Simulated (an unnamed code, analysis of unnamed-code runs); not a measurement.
# H_i (bond centre, by O) in Na2WO4 (Fd-3m): charge-transition levels and formation energies

Wanted: the transition levels of a hydrogen interstitial in Na2WO4 (Fd-3m), from a cell of 56 host atoms with 1 H put in.

Calculated with the unnamed code; place-levels on PBEsol runs: charge-transition levels and formation energies with image-charge correction and potential alignment at the atomic sites; PAW set soft_1.

## Step 1: The starting structure

The cell holds 57 atoms: 16 Na, 8 W, 32 O and 1 H. Its edges and angles: a = 9.109 Å, b = 9.109 Å, c = 9.109 Å, α = 90.0°, β = 90.0°, γ = 90.0°. It derives from Na2WO4 (space group Fd-3m). Nearest the centre at fractional (0.443, 0.443, 0.443): H57 at 0.00 Å, O53 at 0.89 Å, W24 at 0.90 Å, O47 at 2.25 Å, O42 at 2.25 Å, O52 at 2.25 Å, Na9 at 3.03 Å, Na1 at 3.03 Å.

Known beforehand: the electronic dielectric constant, 2.86, and the static one, 6.10, from a response run on this crystal (DFPT, PBEsol) at that run's own cell.

The cell's shortest repeat is 9.1 Å.

## Step 2: What was run first

A transition level is the Fermi level at which two charge states cost the same, so each charge needs its own total energy, at its own relaxed structure.

Random displacements of about 0.05 Å break the site symmetry at the start, so that the relaxation can reach a distorted minimum if there is one. Forces are taken at the zone centre alone. The cell holds 1 electron fewer than the neutral one, with a uniform background that keeps it neutral on the whole.

The sampling was tested on the host first: at the k-points planned (1x1x1 Gamma-centred) its energy lies 0.003 eV an atom from the dense-mesh value, under the bound of 0.02 eV set for this test; that bounds the host's error, not the defect's.

One state's input; the others differ in charge, spin, start and seed, and in occupations where the table says so.

File qp1.relax_smeared/input.yaml:

```yaml
crystal:
  lattice:
    - [9.10882359, 0.0, 0.0]
    - [0.0, 9.10882359, 0.0]
    - [0.0, 0.0, 9.10882359]
  atoms:
    - { symbol: Na, position: [0.125, 0.375, 0.375] }
    - { symbol: Na, position: [0.125, 0.875, 0.875] }
[... 2 atom lines left out ...]
    - { symbol: Na, position: [0.375, 0.125, 0.375] }
[... 3 atom lines left out ...]
    - { symbol: Na, position: [0.375, 0.375, 0.125] }
[... 4 atom lines left out ...]
    - { symbol: Na, position: [0.125, 0.625, 0.625] }
    - { symbol: Na, position: [0.625, 0.125, 0.625] }
    - { symbol: Na, position: [0.625, 0.625, 0.125] }
    - { symbol: W, position: [0.25, 0.25, 0.75] }
    - { symbol: W, position: [0.25, 0.75, 0.25] }
[... 5 atom lines left out ...]
    - { symbol: W, position: [0.5, 0.5, 0.5] }
    - { symbol: O, position: [0.36327612, 0.13672388, 0.63672388] }
    - { symbol: O, position: [0.36327612, 0.63672388, 0.13672388] }
[... 2 atom lines left out ...]
    - { symbol: O, position: [0.13672388, 0.36327612, 0.63672388] }
[... 1 atom line left out ...]
    - { symbol: O, position: [0.63672388, 0.36327612, 0.13672388] }
[... 2 atom lines left out ...]
    - { symbol: O, position: [0.13672388, 0.63672388, 0.36327612] }
    - { symbol: O, position: [0.63672388, 0.13672388, 0.36327612] }
[... 6 atom lines left out ...]
    - { symbol: O, position: [0.38672388, 0.61327612, 0.61327612] }
[... 4 atom lines left out ...]
    - { symbol: O, position: [0.61327612, 0.38672388, 0.61327612] }
[... 4 atom lines left out ...]
    - { symbol: O, position: [0.61327612, 0.61327612, 0.38672388] }
    - { symbol: O, position: [0.38672388, 0.38672388, 0.38672388] }
[... 3 atom lines left out ...]
    - { symbol: H, position: [0.442943, 0.442943, 0.442943] }
  host:
    repeats: [1, 1, 1]
    atoms:
      - { symbol: Na, position: [0.125, 0.375, 0.375] }
      - { symbol: Na, position: [0.125, 0.875, 0.875] }
      # ... 54 more atoms of the perfect host
total_charge: 1
basis:
  ecutwfc: 420
  xc_grid: 2
hamiltonian:
  xc: pbesol
  pseudopotentials: { kind: paw, paw: { folder: soft_1 }, xc_functional: pbe }
kpoints:
  mp_grid: { grid: [1, 1, 1] }
scf:
  occupations: { method: fermi_dirac, width: 0.01 }
  max_iter: 60
output:
  forces: true
  charged_corrections:
    epsilon: 2.86
    static_epsilon: 6.1
    defect_position: [0.442943, 0.442943, 0.442943]
relax:
  f_tol: 0.01
  max_steps: 80
  random_displacement: { amplitude: 0.05, seed: 2722 }
checkpoint:
  write: "../qp1.relax_smeared.run"
  compress: false
  write_wavefunctions: true
  write_every: 100000
```

Started as:

```
$ dft run input.yaml --threads 4 --pin off --max-ram 7536MiB --backend cpu --events-out ev --progress --plain --runs-dir out
```

The run of this state that the levels use, under PBEsol:

File qp1.point/input.yaml:

```yaml
crystal:
  checkpoint: "../qp1.relax_smeared.run"
  host: checkpoint
total_charge: 1
basis:
  ecutwfc: 420
  xc_grid: 2
hamiltonian:
  xc: pbesol
  pseudopotentials: { kind: paw, paw: { folder: soft_1 }, xc_functional: pbe }
kpoints:
  mp_grid: { grid: [1, 1, 1] }
scf:
  occupations: { method: fermi_dirac, width: 0.01 }
  max_iter: 60
output:
  forces: true
  eigenvalues: true
  charged_corrections:
    epsilon: 2.86
    static_epsilon: 6.1
    defect_position: [0.442943, 0.442943, 0.442943]
  eigenstates: { localisation: true }
  populations: true
  band_densities: [{ bands: [v1, v1] }, { bands: [c1, c1] }]
  write_density: true
  write_potential: true
  volumetric_format: npy
  elf: true
checkpoint:
  read: "../qp1.relax_smeared.run"
  write: "../qp1.point.run"
  compress: false
  write_wavefunctions: false
  write_every: 100000
```

Relaxations under PBEsol at the zone centre alone; times on 4 threads of Arm Neoverse V2, shared host:

| charge | moment (μB) | occupations | outcome | steps | largest displacement against the far atoms (Å) | time |
| --- | --- | --- | --- | --- | --- | --- |
| 0 | 1 | fermi-dirac | converged | 30 | 1.44 | 5.3 min |
| +1 | 0 | fermi-dirac | converged | 17 | 1.69 | 93 s |

Single points under PBEsol at the zone centre alone; times on 4 threads of Arm Neoverse V2, shared host:

| charge | moment (μB) | occupations | outcome | time |
| --- | --- | --- | --- | --- |
| 0 | 1 | fermi-dirac | converged | 15 s |
| +1 | 0 | fermi-dirac | converged | 3.9 s |

Distances (Å) from H57 to the nearest atoms after relaxation with PBEsol:

| charge | moment (μB) | 1. | 2. | 3. | 4. | 5. | 6. |
| --- | --- | --- | --- | --- | --- | --- | --- |
| 0 | 1 | O 0.99 | W 2.29 | Na 2.29 | Na 2.30 | O 2.30 | O 2.32 |
| +1 | 0 | O 1.06 | O 1.51 | Na 2.17 | W 2.37 | W 2.56 | O 2.69 |

## Step 3: Placing the levels, PBEsol

A charged cell interacts with its images and the background, and its potential has another zero than the host's. place-levels removes the first by a point-charge model, screened by the static dielectric constant since the ions have relaxed around the charge, and the second by comparing potentials at atoms far from the defect.

The host is a run of the defect-free crystal in the same cutoffs, grids and k-points, so that basis and sampling errors cancel in part in the differences. Its band edges come from a run of the primitive cell that searches the zone for them. Chemical potentials are energies per atom of H (H2 molecule), run with the same functional and cutoff.

File levels.point.yaml:

```yaml
host:
  run: host.point.run
  levels_from: { run: edges.point.run }
states: [q0_M1.point.run, qp1.point.run]
geometry_from:
  q0_M1.point.run: q0_M1.relax_smeared.run
  qp1.point.run: qp1.relax_smeared.run
  host.point.run: host.relax.run
chemical_potentials:
  H:
    energy: -15.609228
    dataset: "<sha256 of the dataset>"
epsilon: 2.86
static_epsilon: 6.1
vertical:
  - { from: qp1.point.run, to: qp1.point_neutral.run }
```

Started as:

```
$ dft place-levels levels.point.yaml -- --threads 4 --pin off --max-ram 7536MiB
```

Numbers of over 12 decimals in the logs are rounded to 6 here.

Output:

```text
[... repeated set-up lines and file paths are left out, and long positions are rounded to six places ...]
(+1/0) 4.070 eV above the valence edge, 0.907 eV under the conduction edge
formation energy of charge +1: -1.936 eV with the Fermi level at the valence edge
formation energy of charge 0: +2.134 eV with the Fermi level at the valence edge
vertical +1 to 0: no energy, since no alignment is typed
  the change from vertical[0].from (qp1.point.run) to vertical[0].to (qp1.point_neutral.run): by its spins about the atoms it stands at 0.542 0.451 0.418, with an rms radius of about 3.3 Å (1.8 2.0 2.0 Å across the planes of the cell's vectors); [...]
  edges by pbesol of host.levels_from (edges.point.run), its mesh sampled to repeats of 32.20 Å (the valence edge -0.005 eV and the conduction edge -0.003 eV from those of the host's own run), gap 4.977 eV; the host is sampled to repeats of 9.11 Å
  the defect's cells are sampled to repeats of 9.11 Å, like sampling
  charge +1: -123683.2115 eV with its correction of +0.357 eV, at epsilon 6.1, aligned at sites: -0.0102 eV, mean over 24 atomic sites at or beyond 4.55 Å from the defect at [0.4429, 0.4429, 0.4429], with -0.007013 for the charge's moments and without [...]
  charge 0: +0.000 eV for its dipole among its images, +0.006 omitted
  of states[1] (qp1.point.run): it parts from the run at its places by a charge that spreads by about 2 Å along one vector (1.6 Å or more is wide), by the spins about the atoms, where the cell does not tell a trapped carrier from a band state. [...]
  of states[0] (q0_M1.point.run): its only k-point is the zone centre, where a defect's energies can be off by tenths of an eV or more: see "From the zone centre to a mesh" in the quickstart; [...]
  of vertical[0].from (qp1.point.run): its only k-point is the zone centre, where a defect's energies can be off by tenths of an eV or more: see "From the zone centre to a mesh" in the quickstart; [...]
  of vertical[0].to (qp1.point_neutral.run): its only k-point is the zone centre, where a defect's energies can be off by tenths of an eV or more: see "From the zone centre to a mesh" in the quickstart; [...]
```

Elapsed: 0.21 s, on 4 threads of Arm Neoverse V2, shared host.

Levels between the charges placed, in eV above the valence top:

|  | gap (eV) | (+1/0) |
| --- | --- | --- |
| PBEsol | 4.98 | 4.07 |

Corrections by state:

| charge | moment (μB) | image terms and alignment (eV) | band filling (eV) | ε used | over the lowest of its charge, as the program ranks them, band filling apart (eV) |
| --- | --- | --- | --- | --- | --- |
| +1 | 0.0 | 0.357 | - | 6.10 | 0.000 |
| 0 | 1.0 | 0.000 | - | - | 0.000 |

The charged structures listed were also run neutral, and place-levels reads from each pair, by the potential or the spins, how wide the charge is by which they differ; that can be the carrier of either run.

| charge | rms radius (Å) | spread where it is widest against the cell (Å) | wide from (Å) | reading |
| --- | --- | --- | --- | --- |
| +1 | 3.3 | 1.97 | 1.58 | wide |

The neutral runs of these pairs need not share the spin of the lowest neutral state, and very wide values only mean spread over the cell.

From the program's caveats on the states, each cut to its opening words:

- charge +1: it parts from the run at its places by a charge that spreads by about 2 Å along one vector (1.6 Å or more is wide), by the spins about the atoms, where the [...]
- charge +1, 0 (1 μB): its only k-point is the zone centre, where a defect's energies can be off by tenths of an eV or more
- charge +1: its alignment with the host at atomic sites is doubtful: the mean over the far sites moves by +0.0843 eV from their farther parts to their nearer, more than [...]
- charge +1: its displacements don't fall off away from the defect: farther atoms stand 0.045 Å off the host's places
- charge 0 (1 μB): its displacements don't fall off away from the defect: farther atoms stand 0.028 Å off the host's places
- charge 0 (1 μB): flagged: stability check not made

Chemical potentials of the elements' reference phases, run alike. Formation energies (elemental references), with the Fermi level at the valence top and at the conduction bottom (gap 4.98 eV):

| charge | at valence top (eV) | at conduction bottom (eV) | correction included (eV) |
| --- | --- | --- | --- |
| +1 | -1.94 | 3.04 | 0.36 |
| 0 | 2.13 | 2.13 | 0.00 |

```csv
Fermi level (eV),lowest formation energy (eV)
0.00,-1.94
0.45,-1.48
0.90,-1.03
1.36,-0.58
1.81,-0.13
2.26,0.32
2.72,0.78
3.17,1.23
3.62,1.68
4.07,2.13
4.53,2.13
4.98,2.13
```

## Step 4: What came out

```yaml
gap_of_the_host: 4.98 eV (PBEsol)
level_plus_1_over_0: 4.07 eV above the valence top
lowest_of_the_charges_placed_just_above_the_valence_top_0p02_ev: +1
lowest_of_the_charges_placed_just_below_the_conduction_bottom_0p02_ev: 0
lowest_formation_energy_at_mid_gap_of_the_charges_run_elemental_references: 0.55 eV
```

What this shows: Of the charges placed (0 and +1), the lowest changes at 4.07 eV (+1/0) above the valence top, in a gap of 4.98 eV. Charges above +1 and below 0 were not placed, so these runs say nothing of levels that involve them. States placed: +1 at 0 μB; 0 at 1 μB. Other spin states or structures, where not listed, weren't placed. At charge 0 and +1 the atom put in ends up to 1.7 Å from its starting place, so the name tells the start alone and the levels can join different sites. H is taken at its element; compounds, which aren't counted here, bound the chemical potentials and would shift these formation energies. The program doubts the alignment of potentials for at least one state, a sign that the cell is small. Keep in mind: sampling at the zone centre alone can move energies of charged and open-shell states by tenths of an eV or more in cells of this size; PBEsol makes the gap too small and tends to spread out bound carriers; where a gas molecule sets a chemical potential or the host's formation energy, its binding is uncorrected; spin–orbit coupling, which can matter with heavy atoms, is left out.

[Logs are printed without paths, hosts, clocks, repeated set-up lines and the standing remarks that a program may print on its own settings, such as how far it seeks lower states.]

[Hosts, paths, dates, database ids (printed as entryN), source tags and the programs' standing remarks are cut or masked in the printed files.]

[Where a table of states has a column of steps, it counts the stored structures, which are thinned; the runs took as many ionic steps or more.]

[A defect's name tells the site on which it was built; relaxed atoms can leave that site.]

[For some hosts the program warned that the k-mesh of the response run may be too coarse for force constants and the static dielectric constant; such warnings are not shown here.]
